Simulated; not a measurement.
# Charge state +1 of V_S (site 1) in SrAl2S4 (Cccm), part 2 of 2

Aim: the structure, spin and electronic states of V_S (site 1) in SrAl2S4 (Cccm) with charge +1. The model is a cell of 56 host atoms with 1 S taken out.

Plane-wave PAW DFT, PBEsol and LDA; relaxation and single points of a defect supercell at fixed charge in a uniform background.

So far: Starting point; Relaxation, PBEsol.

## 3. Single point on the relaxed structure

Level of this step: plane-wave PAW DFT, PBEsol; single point of a charged defect supercell on the structure relaxed with PBEsol.

Defect states can disperse in a cell of this size, so the energy is taken again at a 2×2×2 shifted mesh, on the relaxed structure. This run also reports how far each state near the gap is spread, and the spin density at the nuclei.

The sampling is now a 2×2×2 shifted mesh.

qp1_M1.point/input.yaml

```yaml
crystal:
  checkpoint: "../qp1_M1.relax.run"
  host: checkpoint
total_charge: 1
basis:
  ecutwfc: 420
  xc_grid: 2
hamiltonian:
  xc: pbesol
kpoints:
  mp_grid: { grid: [2, 2, 2], shift: [0.5, 0.5, 0.5] }
magnetization:
  spin_polarized: true
  initial_magnetization: 1
  spin_locking: { lock_magnetization: hard }
scf:
  occupations: { method: fermi_dirac, width: 0.01 }
  max_iter: 100
output:
  forces: true
  eigenvalues: true
  charged_corrections:
    epsilon: [5.15, 4.65, 4.64]
    static_epsilon: [9.32, 8.46, 7.92]
    defect_position: [0.323636, 0.676364, 0.591067]
  eigenstates: { localisation: true }
  populations: true
  efg: {}
checkpoint:
  read: "../qp1_M1.relax.run"
  write: "../qp1_M1.point.run"
  compress: false
  write_wavefunctions: false
  write_every: 100000
```

Command:

```sh
> dft run input.yaml --threads 4 --pin off --max-ram 7536MiB --backend cpu --events-out ev --progress --plain --runs-dir out
```

Numbers of over 12 decimals in the logs are rounded to 6 here.

The program printed:

```text
[...]
crystal.checkpoint: the structure is that of <dir>, a `relax` run, at its step 14: its result, under pbesol at a charge of 1 e; 55 atoms read, 0 with a starting moment; crystal.structure_sha256 for this input is
Sr: output.efg is read without spin–orbit coupling, which moves field gradients at and beside such atoms by some per cent and up to a factor of two; PAW files take it under magnetization.noncollinear and magnetization.spin_orbit
[...]
Crystal: 55 atoms, lattice volume = 1277.713 Å³
Basis set: ecut = 420 eV, 24919 PW (Γ), exchange–correlation on 200×162×160 points (8 copies of the dense FFT grid, shifted against one another)
Bands: 212, of which v1, the nominal top of the filled ones, is band 157 counted from 1 (156 counted from 0)
Symmetry: 1 space group operations
[...]
k-points: 4 of 8 (time reversal used)
[...]
Starting moments: Σ|m| = 1 μB on 55 of 55 sites; this step starts from the density that it was given
[...]
iter 1 solved again at ethr=5.88e-7 eV; its pass at ethr=3.10e-3 eV (dr2=1.84e-3 eV) is discarded
[...]
SCF iter   6: F=-63847.138195 eV  HF=-63847.138195 eV  |F-HF|=3.27e-8  |Δ(HF+E_count)|=   3.04e-7  Δρ=4.36e-7 (↑4.24e-7 ↓4.36e-7)  dr2=1.82e-8  dr2_m=1.75e-10  M=1.000 μB ∫|m|=1.031 μB  ethr=3.19e-11  ⟨swp⟩=9.0  Hψ=8102  notcnv=0
SCF 1 converged in 6 iterations: F = -63847.138195 eV  dr2 = 1.82e-8
[...]
SCF converged after 6 iterations
Stability checked in part: among states of this total moment the steps that led to this state did not find it unstable. No probe was made; neither looks for a lower state of another moment (fixed_total_moment; see scf.lower_state_search)
Magnetization: 1.0000 μB (157.0000 up, 156.0000 down)
Absolute magnetization: 1.0338 μB (∫|ρ↑−ρ↓|, with the PAW one-centre terms)
[...]
Per-site moments (μB) at R_I (Å): [(0.000509403, 1.254500), (0.00458289, 1.235789), (0.000263814, 1.259912), [... 52 left out ...]
Free energy (F): -63847.138195 eV
[...]
Internal energy: -63847.138195 eV  (E = F + TS)
E sigma→0 (E₀):  -63847.138195 eV
Fermi energy:    6.264668 (↑ 6.792638, ↓ 5.545215) eV
[...]
--- Forces (eV/Å), atoms counted from 1 ---
  atom   1  Sr     0.00150600    -0.00288748    -0.00634898
  atom   2  Sr    -0.00139066    -0.00048080    -0.00061725
  [... 3 atoms left out ...]
  atom   6  Sr    -0.00277083     0.00625255     0.00131330
  [... 3 atoms left out ...]
  atom  10  Al    -0.00573345     0.00449992    -0.00301068
  [... 1 atom left out ...]
  atom  12  Al     0.00257945    -0.00292076    -0.00681411
  atom  13  Al    -0.01853699     0.01544742     0.01182266
  [... 14 atoms left out ...]
  atom  28  S      0.00167848    -0.00082814    -0.00245444
  atom  29  S     -0.03119789    -0.01152647    -0.00480555
  atom  30  S      0.00285848    -0.01123318    -0.00442028
  [... 14 atoms left out ...]
  atom  45  S      0.01636196     0.00994762     0.01661737
  [... 6 atoms left out ...]
  atom  52  S     -0.02404262    -0.00164736    -0.01632910
  [... 3 atoms left out ...]
  max |Σ_I F_I| component: 3.49e-5 eV/Å
--- PAW observables at the nuclei: V_zz in 10²¹ V/m², potentials from the cell's mean, atoms counted from 1 ---
  [... 2 lines on atoms farther from the defect left out ...]
  atom   2  Sr V_zz =    +4.364692   η = 0.8228   by run symmetry: allowed
            electrostatic potential = -5505.808793 V   contact ρ = 400380.478110 e/Å³   contact ρ_s (e/Å³): all electrons +0.069662, valence +0.069351
  [... 6 lines on atoms farther from the defect left out ...]
  atom   6  Sr V_zz =    +4.355900   η = 0.8312   by run symmetry: allowed
[...]
atom  10  Al V_zz =    +3.905754   η = 0.5767   by run symmetry: allowed
[...]
atom  12  Al V_zz =    +3.201896   η = 0.5042   by run symmetry: allowed
[...]
atom  13  Al V_zz =    +0.936289   η = 0.6043   by run symmetry: allowed
[...]
atom  28  S  V_zz =    -6.673233   η = 0.7093   by run symmetry: allowed
[...]
atom  29  S  V_zz =    -5.327805   η = 0.5522   by run symmetry: allowed
[...]
atom  30  S  V_zz =    -6.109731   η = 0.3179   by run symmetry: allowed
[...]
atom  45  S  V_zz =    -5.617681   η = 0.3260   by run symmetry: allowed
[...]
atom  52  S  V_zz =    -4.755508   η = 0.9271   by run symmetry: allowed
[...]
F Makov-Payne    = n/a  (the rows are of the electrons' constant alone; dft place-levels tells what screens the charge)
[...]
--- Band table (eV; the first three rows and the last of 8) ---
[...]
[... further k-points left out ...]
--- Löwdin populations: 55 sites ---
  site symbol       q [e]    m [muB]
     0     Sr      8.3232     0.0033
     1     Sr      8.3216     0.0107
  [... 3 atoms left out ...]
     5     Sr      8.3215     0.0106
  [... 3 atoms left out ...]
     9     Al      2.4249     0.0040
  [... 1 atom left out ...]
    11     Al      2.4312     0.0063
    12     Al      2.7162     0.7075
  [... 14 atoms left out ...]
    27      S      6.5326     0.0666
    28      S      6.5997     0.0015
    29      S      6.5327     0.0025
  [... 14 atoms left out ...]
    44      S      6.5464     0.0013
  [... 6 atoms left out ...]
    51      S      6.5534     0.0397
  [... 3 atoms left out ...]
  spilling = 0.012257 (of n_electrons = 313.000000)
```

The job ended after 2.8 min (4 threads of Arm Neoverse V1, shared host; peak memory 5.3 GiB).

In the SCF lines HF is the Harris–Foulkes energy and dr2 the Hartree energy of the density residual, in eV; the loop may stop once dr2 is under the threshold and the program's other checks hold. Hψ counts applications of the Hamiltonian.

Under PBEsol at a 2×2×2 shifted mesh the largest force component on this structure is 0.04 eV/Å.

States next to the filling edge at the first k-point, on the run's own zero (eigenstates.tsv). The participation number counts the atoms that a state is spread over, of 55; bands count from 0.

```
spin  band  energy (eV)  occupation  participation  largest share on  share
down   150        3.913        1.00           24.7               S40   0.06
down   151        4.008        1.00           18.3               S26   0.11
down   152        4.048        1.00           35.3               S54   0.04
down   153        4.140        1.00           25.5               S42   0.07
down   154        4.164        1.00           24.5               S52   0.07
down   155        4.233        1.00           20.0               S39   0.07
down   156        6.835        0.00            4.2              Al13   0.47
down   157        7.904        0.00           11.6              Al12   0.18
down   158        8.254        0.00           41.3               Sr6   0.06
down   159        8.288        0.00           37.5              Al15   0.06
down   160        8.378        0.00           46.5              Al10   0.04
  up   151        3.995        1.00           18.9               S26   0.10
  up   152        4.042        1.00           35.4               S54   0.04
  up   153        4.138        1.00           26.5               S42   0.07
  up   154        4.156        1.00           26.4               S52   0.07
  up   155        4.231        1.00           20.0               S39   0.07
  up   156        5.678        1.00            3.5              Al13   0.52
  up   157        7.877        0.00           11.9              Al12   0.17
  up   158        8.227        0.00           37.9              Al10   0.06
  up   159        8.250        0.00           40.4               Sr2   0.06
  up   160        8.349        0.00           46.3              Al10   0.04
  up   161        8.402        0.00           46.6               Sr8   0.04
```

Under PBEsol at the first k-point of a 2×2×2 shifted mesh, the highest filled state is spin up, spread over 3 of 55 atoms, and the lowest empty one, 1.16 eV above it, is spin down, spread over 4 of 55 atoms.

Löwdin populations of the atoms near the centre, and their excess over far atoms of the same element, which can also hold differences between inequivalent host sites (the log counts sites from 0):

```
atom  distance from the centre (Å)  electrons  excess
Al13                          2.02      2.716   0.271
 Sr6                          3.14      8.321   0.005
 Sr2                          3.14      8.322   0.006
 S29                          3.15      6.600   0.042
 S28                          3.37      6.533  -0.025
Al10                          3.41      2.425  -0.020
 S30                          3.70      6.533  -0.025
Al12                          3.76      2.431  -0.014
```

The largest moments in the atoms' spheres: Al13 0.15, S28 0.04, S52 0.03, S46 0.03, Sr2 0.00, Sr6 0.00 μB.

Isotropic hyperfine couplings from the contact spin densities (Fermi contact term with core polarisation, no dipolar part), the largest:

```
atom  isotope  distance from the centre (Å)  contact spin density (e/Å³)  A (MHz)
Al13     27Al                          2.02                         4.97    857.9
Al15     27Al                          5.90                       0.0670     11.6
 S28      33S                          3.37                        0.220     11.2
 S52      33S                          3.81                        0.202     10.3
 S46      33S                          3.82                        0.201     10.2
Al10     27Al                          3.41                       0.0433      7.5
 S30      33S                          3.70                        0.118      6.0
Al12     27Al                          3.76                       0.0332      5.7
 Al9     27Al                          5.40                       0.0329      5.7
Al11     27Al                          4.82                       0.0312      5.4
```

## 4. Single point, LDA

LDA on the same structure is run to see how far the result rests on the functional, though not on the errors that semilocal functionals share; the sampling changes too, to one point at (¼, ¼, ¼), so differences hold both changes.

The sampling is now one point at (¼, ¼, ¼).

qp1_M1.lda/input.yaml

```yaml
crystal:
  checkpoint: "../qp1_M1.relax.run"
  host: checkpoint
total_charge: 1
basis:
  ecutwfc: 420
  xc_grid: 2
hamiltonian:
  xc: lda
kpoints:
  mp_grid: { grid: [1, 1, 1], shift: [0.25, 0.25, 0.25] }
magnetization:
  spin_polarized: true
  initial_magnetization: 1
  spin_locking: { lock_magnetization: hard }
scf:
  occupations: { method: fermi_dirac, width: 0.01 }
  max_iter: 100
output:
  forces: true
  eigenvalues: true
  charged_corrections:
    epsilon: [5.15, 4.65, 4.64]
    static_epsilon: [9.32, 8.46, 7.92]
    defect_position: [0.323636, 0.676364, 0.591067]
checkpoint:
  write: "../qp1_M1.lda.run"
  compress: false
  write_wavefunctions: false
  write_every: 100000
```

The program printed:

```text
[...]
Crystal: 55 atoms, lattice volume = 1277.713 Å³
Basis set: ecut = 420 eV, 24919 PW (Γ), exchange–correlation on 200×162×160 points (8 copies of the dense FFT grid, shifted against one another)
Bands: 212, of which v1, the nominal top of the filled ones, is band 157 counted from 1 (156 counted from 0)
Symmetry: 1 space group operations
[...]
k-points: 1
[...]
Starting moments: Σ|m| = 1 μB on 55 of 55 sites
[...]
SCF iter   1: F=—  HF=-62815.169741 eV  |F-HF|=—  |Δ(HF+E_count)|=         —  Δρ=1.91e-2 (↑1.86e-2 ↓1.91e-2)  dr2=3.23e1  dr2_m=4.71e-2  M=1.000 μB ∫|m|=1.010 μB  β_m=0.30  ethr=3.10e-3  ⟨swp⟩=9.0  Hψ=2492  notcnv=0  defer=16
[...]
E sigma→0 (E₀):  -62801.869236 eV
Fermi energy:    6.014444 (↑ 6.626238, ↓ 5.254478) eV
[...]
--- Forces (eV/Å), atoms counted from 1 ---
  atom   1  Sr    -0.00043422     0.00043776     0.00355736
  atom   2  Sr     0.02660209     0.01793479     0.04904567
  [... 3 atoms left out ...]
  atom   6  Sr     0.02581549     0.01685115    -0.04820035
  [... 3 atoms left out ...]
  atom  10  Al     0.00859000     0.00564435    -0.00022086
  [... 1 atom left out ...]
  atom  12  Al     0.01605252    -0.02161911     0.00113409
  atom  13  Al    -0.06974252    -0.08142082    -0.00108964
  [... 14 atoms left out ...]
  atom  28  S      0.02043707     0.06089488    -0.00000268
  atom  29  S     -0.02199083     0.14126849     0.00008895
  atom  30  S     -0.05393151     0.14314422     0.00023182
  [... 14 atoms left out ...]
  atom  45  S      0.02010646    -0.05307164    -0.12962345
  [... 6 atoms left out ...]
  atom  52  S     -0.01860983    -0.00674042     0.11224807
  [... 3 atoms left out ...]
  max |Σ_I F_I| component: 1.86e-6 eV/Å
[...]
--- Band table (eV) ---
[...]
[key lines of the parts left out:]
SCF converged after 10 iterations
Magnetization: 1.0000 μB (157.0000 up, 156.0000 down)
Free energy (F): -62801.869236 eV
```

Run time: 43 s. Hardware: 4 threads; peak memory 2.8 GiB.

Under LDA at one point at (¼, ¼, ¼) the largest force component on this structure is 0.14 eV/Å, so it isn't at rest in these settings. Filled and empty levels lie 0.82 eV apart, against 1.16 eV under PBEsol at the same k-points.

The largest moments in the atoms' spheres: Al13 0.15, S28 0.05, S52 0.03, S46 0.03, S31 0.00, Sr6 0.00 μB.

From the caveats of place-levels on the PBEsol run of this state at a 2×2×2 shifted mesh, each cut to its opening words:

- charge +1 (1 μB): its alignment with the host at atomic sites is doubtful: the mean over the far sites moves by -0.1008 eV from their farther parts to their nearer, more than [...]
- charge +1 (1 μB): the far atoms show a dipole or second moment of the defect's charge, for which the correction takes or leaves out 0.465 eV: further moments aren't read, and [...]
- charge +1 (1 μB): its displacements don't fall off away from the defect: farther atoms stand 0.06 Å off the host's places

## 5. What came out

| Property | Result |
| --- | --- |
| charge | +1 |
| total moment | 1.00 μB, locked in the input |
| energy gained in the first finished relaxation of this state as set up | 1.08 eV, from the randomly displaced start |
| largest displacement from the ideal sites (PBEsol) | 1.13 Å |
| atoms nearest to the centre (PBEsol) | Al 2.02, Sr 3.14, Sr 3.14, S 3.15, S 3.37, Al 3.41 Å |
| correction by place-levels, image charge and alignment (PBEsol) | 0.02 eV |
| highest filled state at the first k-point | spin up, spread over 3 of 55 atoms |
| lowest empty state at the first k-point | 1.16 eV above it, spin down, spread over 4 of 55 atoms |
| largest contact hyperfine coupling | 858 MHz (27Al, Al13) |

**Reading.** At charge +1 the cell relaxes by 1.08 eV from its start (a figure that depends in part on that start) in its first finished relaxation; after the last one (PBEsol) atoms stand up to 1.13 Å from the ideal sites; at the first k-point the highest filled state is spread over 3 of 55 atoms and the lowest empty one lies 1.16 eV above it. place-levels (PBEsol) holds charge +1 at 1 μB, and puts (+2/+1) at 1.21 eV and (+1/0) at 1.34 eV above the valence top, with a gap of 3.80 eV. The energy fell by 1.076 eV from the randomly displaced start; against the sites as typed, Al10 ends farthest off, by 1.13 Å, once the mean shift is taken out. Against a neutral run at the same places, place-levels reads the difference in charge as narrow (1.14 Å where it is widest against the cell, wide from 1.60 Å); the carrier so read can be that of either run. Limits: PBEsol makes the gap too small and tends to spread out bound carriers.

[Logs are printed without paths, hosts, clocks, repeated set-up lines and the standing remarks that a program may print on its own settings, such as how far it seeks lower states.]

[Hosts, paths, dates, database ids (printed as entryN), source tags and the programs' standing remarks are cut or masked in the printed files.]

[A defect's name tells the site on which it was built; relaxed atoms can leave that site.]

[For some hosts the program warned that the k-mesh of the response run may be too coarse for force constants and the static dielectric constant; such warnings are not shown here.]
